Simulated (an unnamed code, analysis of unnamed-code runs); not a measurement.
# Migration in TaAlO4 (C2/m): V_O hop (2.5 Å), charge +2, part 3 of 4

Aim: the barrier of one jump in TaAlO4 (C2/m) at charge +2: V_O hop (2.5 Å). The model is a cell of 48 host atoms with 1 O taken out; O is the atom that moves.

unnamed code; plane-wave PAW DFT, LDA; nudged elastic band between two relaxed defect structures at fixed charge in a uniform background.

So far: The structure; Relaxation of the start point, charge +2; Relaxation of the end point, charge +2.

### 4. Nudged elastic band, charge +2

5 movable images are laid between the ends on straight lines. Each image feels the true force across the path and a spring force along it. The highest image is set to climb to the top of the path.

This step: plane-wave PAW DFT, LDA; nudged elastic band between two relaxed defect structures at fixed charge in a uniform background.

Contents of qp2.neb/input.yaml:

```yaml
crystal:
  lattice:
    - [-1.95138911, 3.74990733, 6.0985647]
    - [10.10038375, 0.0, 6.1005977]
    - [12.05177286, 3.74990733, 0.00203299]
  atoms:
    - { symbol: Ta, position: [0.06205211, 0.16628793, 0.43869185] }
    - { symbol: Ta, position: [0.07211797, 0.17421767, 0.92847092] }
    - { symbol: Ta, position: [0.57343746, 0.68338329, 0.4271393] }
    - { symbol: Ta, position: [0.56201412, 0.66633183, 0.93864423] }
    - { symbol: Ta, position: [0.44042992, 0.32653088, 0.06969749] }
    - { symbol: Ta, position: [0.44379038, 0.31546979, 0.55693361] }
    - { symbol: Ta, position: [0.93259414, 0.83125382, 0.06811855] }
    - { symbol: Ta, position: [0.93090164, 0.83607308, 0.56015473] }
    - { symbol: Al, position: [0.29884557, 0.51699293, 0.18063948] }
    - { symbol: Al, position: [0.30025002, 0.51915573, 0.70033693] }
    - { symbol: Al, position: [0.8165059, 0.01841058, 0.18405706] }
    - { symbol: Al, position: [0.82007875, -0.00422572, 0.70185711] }
    - { symbol: Al, position: [0.18758716, 0.99154448, 0.30713969] }
    - { symbol: Al, position: [0.1883513, 0.98703616, 0.81239403] }
    - { symbol: Al, position: [0.69089609, 0.49045688, 0.30982067] }
    - { symbol: Al, position: [0.69346388, 0.48569548, 0.8130048] }
    - { symbol: O, position: [0.28567882, 0.92104663, 0.21577376] }
    - { symbol: O, position: [0.27869883, 0.92151625, 0.72200768] }
    - { symbol: O, position: [0.7794149, 0.42135426, 0.22128524] }
    - { symbol: O, position: [0.78483793, 0.42191286, 0.71488888] }
    - { symbol: O, position: [0.21679063, 0.58121491, 0.27906628] }
    - { symbol: O, position: [0.21163967, 0.57408213, 0.78894837] }
    - { symbol: O, position: [0.72438659, 0.0820243, 0.27620816] }
    - { symbol: O, position: [0.72168114, 0.07634891, 0.78390574] }
    - { symbol: O, position: [0.40414404, 0.46006291, 0.09842704] }
    - { symbol: O, position: [0.90942441, 0.96966681, 0.09117762] }
    - { symbol: O, position: [0.90227958, 0.96195093, 0.59654152] }
    - { symbol: O, position: [0.09934252, 0.03208518, 0.40875173] }
    - { symbol: O, position: [0.09655899, 0.03761218, 0.90416134] }
    - { symbol: O, position: [0.57539482, 0.52462059, 0.42526197] }
    - { symbol: O, position: [0.59184258, 0.53957983, 0.90126058] }
    - { symbol: O, position: [0.32164778, 0.15010104, 0.2041837] }
    - { symbol: O, position: [0.30769372, 0.16499473, 0.69306534] }
    - { symbol: O, position: [0.79960885, 0.66977017, 0.20110894] }
    - { symbol: O, position: [0.79641099, 0.67534634, 0.67894445] }
    - { symbol: O, position: [0.18726038, 0.33546075, 0.30775085] }
    - { symbol: O, position: [0.20932326, 0.33497668, 0.79128436] }
    - { symbol: O, position: [0.70316326, 0.84009307, 0.29730034] }
    - { symbol: O, position: [0.69297724, 0.82974788, 0.81344236] }
    - { symbol: O, position: [0.06421372, 0.79596155, 0.44075639] }
    - { symbol: O, position: [0.05817736, 0.79614133, 0.94254672] }
    - { symbol: O, position: [0.55224394, 0.28105315, 0.44844716] }
    - { symbol: O, position: [0.5598288, 0.30035298, 0.93636851] }
    - { symbol: O, position: [0.43925338, 0.69449789, 0.06992257] }
    - { symbol: O, position: [0.43880107, 0.68800371, 0.56178992] }
    - { symbol: O, position: [0.94497007, 0.20646772, 0.0556172] }
    - { symbol: O, position: [0.93078844, 0.20296557, 0.56145778] }
total_charge: 2
basis:
  ecutwfc: 420
  xc_grid: 2
hamiltonian:
  xc: lda
kpoints:
  mp_grid: { grid: [1, 1, 1] }
scf:
  occupations: { method: fixed }
  max_iter: 60
output:
  forces: true
neb:
  images: 5
  f_tol: 0.05
  climbing: true
  initial_path: linear
  max_iterations: 45
  order_check: false
  final_atoms:
    - { symbol: Ta, position: [0.06919649, 0.16272861, 0.44160534] }
    - { symbol: Ta, position: [0.06754662, 0.16742801, 0.9337596] }
    - { symbol: Ta, position: [0.55636469, 0.68336348, 0.44492225] }
[... 2 atom lines left out ...]
    - { symbol: Ta, position: [0.42662444, 0.31536721, 0.57474377] }
[... 3 atom lines left out ...]
    - { symbol: Al, position: [0.30928378, 0.50825984, 0.69205956] }
[... 4 atom lines left out ...]
    - { symbol: Al, position: [0.69982091, 0.47958715, 0.30150305] }
[... 1 atom line left out ...]
    - { symbol: O, position: [0.27848321, 0.92232245, 0.21794962] }
[... 2 atom lines left out ...]
    - { symbol: O, position: [0.78336518, 0.41742527, 0.7227893] }
    - { symbol: O, position: [0.21518897, 0.57654852, 0.2870689] }
[... 2 atom lines left out ...]
    - { symbol: O, position: [0.71429478, 0.07745969, 0.78615588] }
[... 5 atom lines left out ...]
    - { symbol: O, position: [0.42473823, 0.47419506, 0.57653963] }
[... 2 atom lines left out ...]
    - { symbol: O, position: [0.29681854, 0.15877036, 0.70454063] }
[... 8 atom lines left out ...]
    - { symbol: O, position: [0.56123526, 0.31067975, 0.44010248] }
[... 2 atom lines left out ...]
    - { symbol: O, position: [0.44799629, 0.71785866, 0.55335188] }
[... 1 atom line left out ...]
    - { symbol: O, position: [0.93582645, 0.20282531, 0.56103115] }
```

Started as:

```sh
$ dft run input.yaml --threads 4 --pin off --max-ram 7536MiB --backend cpu --events-out ev --progress --plain --runs-dir out
```

Numbers of over 12 decimals in the logs are rounded to 6 here.

The log of the run:

```text
[...]
Warning: neb: disabling space-group detection — the band's intermediate images generally break the endpoint symmetry, so no spatial operation reduces the k-mesh or symmetrises the density, except that a semilocal band can use its path's symmetry ahead of [...]
[...]
parallel-image band execution: 4 concurrent image workers
NEB image 0
Crystal: 47 atoms, lattice volume = 551.255 Å³
Basis set: ecut = 420 eV, 10815 PW (Γ), exchange–correlation on 100×160×180 points (8 copies of the dense FFT grid, shifted against one another)
Bands: 203, of which v1, the nominal top of the filled ones, is band 156 counted from 1 (155 counted from 0)
Symmetry: 1 space group operations
k-points: 1
[...]
SCF iter   1: F=—  HF=-98857.221863 eV  |F-HF|=—  |Δ(HF+E_count)|=         —  Δρ=1.25e-2  dr2=1.83e0  ethr=1.77e-3  ⟨swp⟩=6.0  Hψ=750  notcnv=0  defer=45
[...]
SCF iter  11: F=-98856.714527 eV  HF=-98856.714527 eV  |F-HF|=6.58e-9  |Δ(HF+E_count)|=   1.08e-7  Δρ=1.88e-6  dr2=2.75e-8  ethr=3.21e-11  ⟨swp⟩=3.0  Hψ=752  notcnv=0
SCF 1 converged in 11 iterations: F = -98856.714527 eV  dr2 = 2.75e-8
[...]
NSCF: frozen V_eff on 1 k-points
NEB image 6
SCF iter   1: F=—  HF=-98857.221082 eV  |F-HF|=—  |Δ(HF+E_count)|=         —  Δρ=1.25e-2  dr2=1.84e0  ethr=1.77e-3  ⟨swp⟩=6.0  Hψ=766  notcnv=0  defer=45
[...]
SCF iter  11: F=-98856.714470 eV  HF=-98856.714470 eV  |F-HF|=6.02e-9  |Δ(HF+E_count)|=   1.08e-7  Δρ=1.90e-6  dr2=2.82e-8  ethr=3.21e-11  ⟨swp⟩=3.0  Hψ=752  notcnv=0
SCF 2 converged in 11 iterations: F = -98856.714470 eV  dr2 = 2.82e-8
[...]
NEB end point (image 0): max|allowed force component| = 8.909e-3 eV/Å (the criterion of neb.relax_end_points is 1.000e-2)
NEB end point (image 6): max|allowed force component| = 1.355e-2 eV/Å (the criterion of neb.relax_end_points is 1.000e-2)
NEB image 1
SCF iter   1: F=—  HF=-98856.887337 eV  |F-HF|=—  |Δ(HF+E_count)|=         —  Δρ=1.22e-2  dr2=1.66e0  ethr=1.77e-3  ⟨swp⟩=6.0  Hψ=767  notcnv=0  defer=44
[...]
SCF iter  11: F=-98856.432410 eV  HF=-98856.432410 eV  |F-HF|=1.02e-10  |Δ(HF+E_count)|=   4.35e-8  Δρ=2.26e-6  dr2=4.11e-8  ethr=3.21e-11  ⟨swp⟩=3.0  Hψ=736  notcnv=0
SCF 3 converged in 11 iterations: F = -98856.432410 eV  dr2 = 4.11e-8
NEB image 2
SCF iter   1: F=—  HF=-98856.397311 eV  |F-HF|=—  |Δ(HF+E_count)|=         —  Δρ=1.21e-2  dr2=1.55e0  ethr=1.77e-3  ⟨swp⟩=6.0  Hψ=757  notcnv=0  defer=43
[...]
SCF iter  11: F=-98855.975518 eV  HF=-98855.975518 eV  |F-HF|=2.48e-8  |Δ(HF+E_count)|=   1.92e-8  Δρ=3.56e-6  dr2=8.52e-8  ethr=3.21e-11  ⟨swp⟩=3.0  Hψ=697  notcnv=0
SCF 4 converged in 11 iterations: F = -98855.975518 eV  dr2 = 8.52e-8
NEB image 3
SCF iter   1: F=—  HF=-98856.162742 eV  |F-HF|=—  |Δ(HF+E_count)|=         —  Δρ=1.20e-2  dr2=1.50e0  ethr=1.77e-3  ⟨swp⟩=5.0  Hψ=692  notcnv=0  defer=43
[...]
SCF iter  11: F=-98855.758041 eV  HF=-98855.758041 eV  |F-HF|=2.22e-8  |Δ(HF+E_count)|=   1.23e-8  Δρ=3.40e-6  dr2=7.87e-8  ethr=3.21e-11  ⟨swp⟩=3.0  Hψ=680  notcnv=0
SCF 5 converged in 11 iterations: F = -98855.758041 eV  dr2 = 7.87e-8
NEB image 4
SCF iter   1: F=—  HF=-98856.398303 eV  |F-HF|=—  |Δ(HF+E_count)|=         —  Δρ=1.21e-2  dr2=1.55e0  ethr=1.77e-3  ⟨swp⟩=6.0  Hψ=748  notcnv=0  defer=43
[...]
SCF iter  11: F=-98855.975578 eV  HF=-98855.975578 eV  |F-HF|=2.40e-8  |Δ(HF+E_count)|=   1.74e-8  Δρ=3.52e-6  dr2=8.41e-8  ethr=3.21e-11  ⟨swp⟩=3.0  Hψ=697  notcnv=0
SCF 6 converged in 11 iterations: F = -98855.975578 eV  dr2 = 8.41e-8
NEB image 5
SCF iter   1: F=—  HF=-98856.887531 eV  |F-HF|=—  |Δ(HF+E_count)|=         —  Δρ=1.22e-2  dr2=1.65e0  ethr=1.77e-3  ⟨swp⟩=6.0  Hψ=751  notcnv=0  defer=44
[...]
SCF iter  11: F=-98856.432413 eV  HF=-98856.432413 eV  |F-HF|=2.76e-10  |Δ(HF+E_count)|=   4.41e-8  Δρ=2.25e-6  dr2=4.05e-8  ethr=3.21e-11  ⟨swp⟩=3.0  Hψ=736  notcnv=0
SCF 7 converged in 11 iterations: F = -98856.432413 eV  dr2 = 4.05e-8
NEB iter   1: max|band force component| = 3.682e0 eV/Å  barrier→ = 0.9565 eV  barrier← = 0.9564 eV  Δτ_max = 0.0980 Å  (77 SCF iters)
NEB image 1
[...]
iter 1 solved again at ethr=3.37e-5 eV; its pass at ethr=3.10e-3 eV (dr2=1.05e-1 eV) is discarded
[...]
SCF iter   9: F=-98856.593205 eV  HF=-98856.593205 eV  |F-HF|=5.18e-9  |Δ(HF+E_count)|=   8.49e-8  Δρ=2.70e-6  dr2=4.63e-8  ethr=3.21e-11  ⟨swp⟩=4.0  Hψ=636  notcnv=0
SCF 8 converged in 9 iterations: F = -98856.593205 eV  dr2 = 4.63e-8
NEB image 2
[...]
SCF iter  10: F=-98856.444038 eV  HF=-98856.444038 eV  |F-HF|=5.26e-8  |Δ(HF+E_count)|=   3.46e-8  Δρ=3.90e-6  dr2=7.41e-8  ethr=3.21e-11  ⟨swp⟩=4.0  Hψ=637  notcnv=0
SCF 9 converged in 10 iterations: F = -98856.444038 eV  dr2 = 7.41e-8
NEB image 3
[...]
SCF iter  10: F=-98856.377760 eV  HF=-98856.377760 eV  |F-HF|=6.56e-8  |Δ(HF+E_count)|=   4.78e-8  Δρ=4.33e-6  dr2=9.09e-8  ethr=3.21e-11  ⟨swp⟩=4.0  Hψ=638  notcnv=0
SCF 10 converged in 10 iterations: F = -98856.377760 eV  dr2 = 9.09e-8
NEB image 4
[...]
SCF iter  10: F=-98856.443885 eV  HF=-98856.443885 eV  |F-HF|=5.27e-8  |Δ(HF+E_count)|=   3.45e-8  Δρ=3.90e-6  dr2=7.41e-8  ethr=3.21e-11  ⟨swp⟩=4.0  Hψ=637  notcnv=0
SCF 11 converged in 10 iterations: F = -98856.443885 eV  dr2 = 7.41e-8
NEB image 5
[...]
SCF iter   9: F=-98856.593033 eV  HF=-98856.593033 eV  |F-HF|=5.20e-9  |Δ(HF+E_count)|=   8.48e-8  Δρ=2.70e-6  dr2=4.62e-8  ethr=3.21e-11  ⟨swp⟩=4.0  Hψ=636  notcnv=0
SCF 12 converged in 9 iterations: F = -98856.593033 eV  dr2 = 4.62e-8
NEB iter   2: max|band force component| = 5.092e-1 eV/Å  barrier→ = 0.3368 eV  barrier← = 0.3367 eV  Δτ_max = 0.0277 Å  (48 SCF iters)
NEB image 1
[...]
SCF iter   8: F=-98856.622298 eV  HF=-98856.622298 eV  |F-HF|=1.26e-8  |Δ(HF+E_count)|=   6.64e-8  Δρ=2.69e-6  dr2=4.39e-8  ethr=3.21e-11  ⟨swp⟩=3.0  Hψ=734  notcnv=0
SCF 13 converged in 8 iterations: F = -98856.622298 eV  dr2 = 4.39e-8
NEB image 2
[...]
SCF iter   8: F=-98856.515580 eV  HF=-98856.515580 eV  |F-HF|=1.04e-8  |Δ(HF+E_count)|=   1.99e-7  Δρ=3.41e-6  dr2=7.27e-8  ethr=3.21e-11  ⟨swp⟩=3.0  Hψ=787  notcnv=0
SCF 14 converged in 8 iterations: F = -98856.515580 eV  dr2 = 7.27e-8
NEB image 3
[...]
SCF iter   8: F=-98856.465322 eV  HF=-98856.465322 eV  |F-HF|=1.02e-8  |Δ(HF+E_count)|=   2.59e-7  Δρ=3.62e-6  dr2=8.27e-8  ethr=3.21e-11  ⟨swp⟩=4.0  Hψ=767  notcnv=0
[...]
NEB image 5
[...]
SCF iter   8: F=-98856.622370 eV  HF=-98856.622370 eV  |F-HF|=1.26e-8  |Δ(HF+E_count)|=   6.67e-8  Δρ=2.70e-6  dr2=4.43e-8  ethr=3.21e-11  ⟨swp⟩=3.0  Hψ=734  notcnv=0
SCF 17 converged in 8 iterations: F = -98856.622370 eV  dr2 = 4.43e-8
NEB iter   3: max|band force component| = 2.507e-1 eV/Å  barrier→ = 0.2492 eV  barrier← = 0.2491 eV  CI = image 3  Δτ_max = 0.0670 Å  (40 SCF iters)
[...]
NEB iter   4: max|band force component| = 2.274e-1 eV/Å  barrier→ = 0.2012 eV  barrier← = 0.2011 eV  CI = image 3  Δτ_max = 0.0162 Å  (43 SCF iters)
[...]
NEB iter   5: max|band force component| = 1.150e-1 eV/Å  barrier→ = 0.1923 eV  barrier← = 0.1922 eV  CI = image 3  Δτ_max = 0.0062 Å  (40 SCF iters)
NEB image 1
[...]
SCF iter   6: F=-98856.645203 eV  HF=-98856.645203 eV  |F-HF|=1.81e-8  |Δ(HF+E_count)|=   2.44e-7  Δρ=3.02e-6  dr2=6.85e-8  ethr=3.21e-11  ⟨swp⟩=3.0  Hψ=747  notcnv=0
SCF 28 converged in 6 iterations: F = -98856.645203 eV  dr2 = 6.85e-8
NEB image 2
[...]
SCF iter   7: F=-98856.565568 eV  HF=-98856.565568 eV  |F-HF|=2.83e-8  |Δ(HF+E_count)|=   1.94e-9  Δρ=2.79e-6  dr2=3.93e-8  ethr=3.21e-11  ⟨swp⟩=4.0  Hψ=636  notcnv=0
SCF 29 converged in 7 iterations: F = -98856.565568 eV  dr2 = 3.93e-8
NEB image 3
[...]
SCF iter   7: F=-98856.525681 eV  HF=-98856.525681 eV  |F-HF|=4.22e-8  |Δ(HF+E_count)|=   3.06e-9  Δρ=3.37e-6  dr2=5.79e-8  ethr=3.21e-11  ⟨swp⟩=4.0  Hψ=636  notcnv=0
SCF 30 converged in 7 iterations: F = -98856.525681 eV  dr2 = 5.79e-8
NEB image 4
[...]
SCF iter   7: F=-98856.565627 eV  HF=-98856.565627 eV  |F-HF|=2.80e-8  |Δ(HF+E_count)|=   2.17e-9  Δρ=2.78e-6  dr2=3.90e-8  ethr=3.21e-11  ⟨swp⟩=4.0  Hψ=636  notcnv=0
SCF 31 converged in 7 iterations: F = -98856.565627 eV  dr2 = 3.90e-8
NEB image 5
[...]
SCF iter   6: F=-98856.645438 eV  HF=-98856.645438 eV  |F-HF|=1.81e-8  |Δ(HF+E_count)|=   2.47e-7  Δρ=3.03e-6  dr2=6.89e-8  ethr=3.21e-11  ⟨swp⟩=3.0  Hψ=747  notcnv=0
SCF 32 converged in 6 iterations: F = -98856.645438 eV  dr2 = 6.89e-8
NEB image 1
[...]
NEB image 2
[...]
NEB image 4
[...]
NEB image 5
[...]
NEB image 3
[...]
the band table was solved once a step of the walk had ended and its energy, with any forces and stress, was formed, with the checks that follow a solve (1007 applications of the Hamiltonian). They found nothing against the state; [...]
NEB iter   6: max|band force component| = 3.480e-2 eV/Å  barrier→ = 0.1888 eV  barrier← = 0.1888 eV  CI = image 3  Δτ_max = 0.0000 Å  (33 SCF iters)
SCF converged after 7 iterations
Free energy (F): -98856.525681 eV
[...]
Internal energy: -98856.525681 eV  (E = F + TS)
E sigma→0 (E₀):  -98856.525681 eV
Fermi energy:    6.455101 eV
[...]
--- Forces (eV/Å), atoms counted from 1 ---
  atom   1  Ta     0.01898183    -0.03069004    -0.01171725
  atom   2  Ta     0.02467199    -0.00007080    -0.01406488
  atom   3  Ta    -0.01182908    -0.00014142     0.01215451
  [... 2 atoms left out ...]
  atom   6  Ta     0.01163709    -0.00000385    -0.01225069
  [... 8 atoms left out ...]
  atom  15  Al    -0.00119147    -0.00006918    -0.01299524
  [... 1 atom left out ...]
  atom  17  O      0.00460131     0.01872020     0.00331286
  [... 2 atoms left out ...]
  atom  20  O      0.00472248    -0.01850920     0.00331107
  atom  21  O     -0.00449484     0.01870839    -0.00319766
  [... 2 atoms left out ...]
  atom  24  O     -0.00445382    -0.01876582    -0.00321862
  [... 5 atoms left out ...]
  atom  30  O      0.00015358     0.00001886     0.00030263
  [... 11 atoms left out ...]
  atom  42  O     -0.00935682     0.00003713     0.00039263
  [... 2 atoms left out ...]
  atom  45  O      0.00961700    -0.00003767    -0.00056856
  [... 2 atoms left out ...]
  max |Σ_I F_I| component: 5.29e-7 eV/Å
--- Band table (eV) ---
[...]
this run last wrote the band of iteration 6 to <dir>
--- NEB band (7 images, 6 band iterations, 281 SCF iterations) ---
  forward barrier  = 0.188846 eV
  backward barrier = 0.188789 eV
  climbing image's point = of an order that was not read
  energies are F+E_penalty+E_count in eV, relative to image 0
  image     s (Å)  Δ vs image 0  max|band force component| (eV/Å)
      0    0.0000      0.000000                                 —
      1    0.4055      0.069323                          3.440e-2
      2    0.8110      0.148959                          3.439e-2
  *   3    1.2167      0.188846                          3.089e-2
      4    1.6229      0.148900                          3.458e-2
      5    2.0291      0.069089                          3.480e-2
      6    2.4352      0.000057                                 —
  climbing-image geometry (image 3):
  cell:  # Å, volume = 551.2550 Å³
    - [-1.95138911, 3.74990733, 6.0985647]
    - [10.10038375, 0.0, 6.1005977]
    - [12.05177286, 3.74990733, 0.00203299]
  atoms:
    - { symbol: Ta, position: [0.070035, 0.163418, 0.439864] }
    - { symbol: Ta, position: [0.069502, 0.171667, 0.931488] }
    - { symbol: Ta, position: [0.562169, 0.690081, 0.438822] }
    - { symbol: Ta, position: [0.561123, 0.672329, 0.930953] }
    - { symbol: Ta, position: [0.439029, 0.326411, 0.070873] }
    - { symbol: Ta, position: [0.437980, 0.308649, 0.563008] }
    - { symbol: Ta, position: [0.930646, 0.827067, 0.070342] }
    - { symbol: Ta, position: [0.930116, 0.835324, 0.561959] }
    - { symbol: Al, position: [0.303094, 0.517776, 0.180695] }
    - { symbol: Al, position: [0.298669, 0.516230, 0.702319] }
    - { symbol: Al, position: [0.812848, 0.011569, 0.188139] }
    - { symbol: Al, position: [0.820292, 0.000579, 0.697892] }
    - { symbol: Al, position: [0.179860, 0.998160, 0.303933] }
    - { symbol: Al, position: [0.187303, 0.987173, 0.813686] }
    - { symbol: Al, position: [0.701479, 0.482509, 0.299510] }
    - { symbol: Al, position: [0.697055, 0.480964, 0.821129] }
    - { symbol: O, position: [0.281210, 0.937394, 0.211413] }
    - { symbol: O, position: [0.279310, 0.922482, 0.721677] }
    - { symbol: O, position: [0.789863, 0.425893, 0.211124] }
    - { symbol: O, position: [0.789576, 0.429025, 0.719779] }
    - { symbol: O, position: [0.210563, 0.569694, 0.282054] }
    - { symbol: O, position: [0.210292, 0.572854, 0.790697] }
    - { symbol: O, position: [0.720846, 0.076274, 0.280142] }
    - { symbol: O, position: [0.718934, 0.061326, 0.790423] }
    - { symbol: O, position: [0.408954, 0.461368, 0.098314] }
    - { symbol: O, position: [0.908168, 0.966741, 0.092823] }
    - { symbol: O, position: [0.902671, 0.967650, 0.592032] }
    - { symbol: O, position: [0.097486, 0.031088, 0.409795] }
    - { symbol: O, position: [0.091976, 0.031985, 0.909014] }
    - { symbol: O, position: [0.500077, 0.499369, 0.500905] }
    - { symbol: O, position: [0.591196, 0.537379, 0.903504] }
    - { symbol: O, position: [0.315225, 0.156153, 0.205129] }
    - { symbol: O, position: [0.299140, 0.166268, 0.701849] }
    - { symbol: O, position: [0.794584, 0.666465, 0.206402] }
    - { symbol: O, position: [0.795862, 0.675516, 0.685764] }
    - { symbol: O, position: [0.204294, 0.323218, 0.316058] }
    - { symbol: O, position: [0.205556, 0.332276, 0.795432] }
    - { symbol: O, position: [0.701000, 0.832485, 0.299988] }
    - { symbol: O, position: [0.684928, 0.842584, 0.796693] }
    - { symbol: O, position: [0.064276, 0.792909, 0.444012] }
    - { symbol: O, position: [0.060370, 0.795855, 0.940616] }
    - { symbol: O, position: [0.564566, 0.300421, 0.436421] }
    - { symbol: O, position: [0.556977, 0.300209, 0.936712] }
    - { symbol: O, position: [0.443173, 0.698531, 0.065114] }
    - { symbol: O, position: [0.435587, 0.698315, 0.565404] }
    - { symbol: O, position: [0.939782, 0.202884, 0.061207] }
    - { symbol: O, position: [0.935873, 0.205831, 0.557814] }
```

Wall time 2.1 min (4 threads of Arm Neoverse V2, shared host); peak memory 1.9 GiB; 5.7 min of CPU time.

The path, image by image:

```
image  path (Å)  energy (eV)      O30: x, y, z (Å)
    0     0.000       0.0000   9.301, 3.752, 6.710
    1     0.405       0.0693   9.519, 3.753, 6.549
    2     0.811       0.1490   9.801, 3.753, 6.339
    3     1.217       0.1888  10.105, 3.754, 6.097
    4     1.623       0.1489  10.409, 3.754, 5.855
    5     2.029       0.0691  10.691, 3.754, 5.645
    6     2.435       0.0001  10.909, 3.755, 5.484
```

Numbers from this step:

| Property | Result |
| --- | --- |
| free energy | -98856.5257 eV |
| barrier forward | 0.1888 eV |
| barrier backward | 0.1888 eV |
| end less start | 5.66e-5 eV |
| hop length | 2.022 Å |

Track of the atom that was set to move:

```
image  x (Å)  y (Å)  z (Å)  nearest neighbour  distance (Å)
    0  9.301  3.752   6.71                 Ta          1.89
    1  9.519  3.753  6.549                 Ta         1.872
    2  9.801  3.753  6.339                 Ta         1.859
    3  10.11  3.754  6.097                 Ta         1.869
    4  10.41  3.754  5.855                 Ta         1.859
    5  10.69  3.754  5.645                 Ta         1.872
    6  10.91  3.755  5.484                 Ta          1.89
```

The band met its tolerance of 0.05 eV/Å after 6 iterations, with image 3 on top (the start counts as 0). O30, which moves farthest between the ends, has 2 Ta at 1.89 to 2.10 Å and 1 Al at 2.02 Å nearest at the start and 2 Ta at 1.87 Å at the top.

[end of part 3 of 4]

[Logs are printed without paths, hosts, clocks, repeated set-up lines and the standing remarks that a program may print on its own settings, such as how far it seeks lower states.]

[Hosts, paths, dates, database ids (printed as entryN), source tags and the programs' standing remarks are cut or masked in the printed files.]
